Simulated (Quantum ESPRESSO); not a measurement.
Records of electronic-structure calculations.

```json
{"subject": "Near-edge structure at the As K edge of SrAs2O6 (P-31m)", "lattice_ang": [[4.8785, 0.0, 0.0], [-2.4393, 4.2249, 0.0], [0.0, 0.0, 5.4511]], "atoms": [["Sr", 0.0, 0.0, 0.0], ["As", 0.6667, 0.3333, 0.5], ["As", 0.3333, 0.6667, 0.5], ["O", 0.6164, 0.0, 0.6906], ["O", 0.3836, 0.0, 0.3094], ["O", 0.6164, 0.6164, 0.3094], ["O", 0.3836, 0.3836, 0.6906], ["O", 0.0, 0.3836, 0.3094], ["O", 0.0, 0.6164, 0.6906]], "method": "X-ray absorption near-edge structure, plane-wave PAW LDA, one-electron final states by a Lanczos continued fraction (and 2 further levels or steps)", "program": "Quantum ESPRESSO 7.5", "settings_of_one_run": "absorber element As, edge K, core hole FCH, operator dipole, 4×4×4 k-mesh, broadening Lorentzian half width 0.4 eV, core width tabulated 2.14 eV, cutoff 47 Ry, hole distance 4.879 Å", "notes": "The holes are only 4.9 Å apart, so the shape is probably not converged with cell size; no larger cell was run here. The structure is a computed Materials Project entry and may be a hypothetical form.", "results": {"absorber_and_edge": "As K, atom 2 of the ground-state input (counted from 1)", "surroundings": "6 O at 1.84 Å (distorted octahedral, site symmetry 32)", "highest_intensity_below_24_ev": "5.2 eV above the zero, height 3.59"}}
```

Measured cost of this study's runs, whether or not they are used above (LDA, SrAs2O6, 9 atoms), on shared hosts:

| program | run | k-mesh | cutoff | core hole | hardware | wall time |
| --- | --- | --- | --- | --- | --- | --- |
| Quantum ESPRESSO's pw.x | SCF | 6×6×5 | 47 Ry | – | 4 MPI ranks of Intel Xeon Platinum 8488C (Sapphire Rapids) | 57 s |
| Quantum ESPRESSO's xspectra.x | absorption spectrum | 4×4×4 | 47 Ry | – | 4 MPI ranks of Intel Xeon Platinum 8488C (Sapphire Rapids) | 57 s |
| Quantum ESPRESSO's pw.x | SCF | 4×4×4 | 47 Ry | – | 4 MPI ranks of Intel Xeon Platinum 8488C (Sapphire Rapids) | 24 s |
| Quantum ESPRESSO's ld1.x | pseudopotential | – | – | FCH | 1 thread of Intel Xeon Platinum 8488C (Sapphire Rapids) | 1.1 s |
| Quantum ESPRESSO's pw.x | SCF | 4×4×4 | 47 Ry | FCH | 4 MPI ranks of Intel Xeon Platinum 8488C (Sapphire Rapids) | 19 s |
| Quantum ESPRESSO's xspectra.x | absorption spectrum | 4×4×4 | 47 Ry | FCH | 4 MPI ranks of Intel Xeon Platinum 8488C (Sapphire Rapids) | 54 s |
| Quantum ESPRESSO's xspectra.x | absorption spectrum (altered settings) | 2×2×2 | 47 Ry | FCH | 4 MPI ranks of Intel Xeon Platinum 8488C (Sapphire Rapids) | 20 s |
| Quantum ESPRESSO's pw.x | SCF (altered settings) | 4×4×4 | 47 Ry | FCH | 4 MPI ranks of Intel Xeon Platinum 8488C (Sapphire Rapids) | 21 s |
| Quantum ESPRESSO's xspectra.x | absorption spectrum (altered settings) | 3×3×2 | 47 Ry | FCH | 4 MPI ranks of Intel Xeon Platinum 8488C (Sapphire Rapids) | 21 s |

Each time is that of one step. Some steps read the files of earlier runs, which need not all be listed here.

[Logs are printed without paths, hosts, clocks, repeated set-up lines and the standing remarks that a program may print on its own settings, such as how far it seeks lower states.]

[Hosts, paths, dates, database ids (printed as entryN), source tags and the programs' standing remarks are cut or masked in the printed files.]

[Lists of maxima count a maximum above −3 eV only where it reaches 4 % of the highest in the window and stands out from its surroundings by 2 % of it (1.5 % where it reaches 55 %); shoulders and weaker maxima are passed over, and of the rest the first, up to two pre-edge ones and the few strongest are named.]
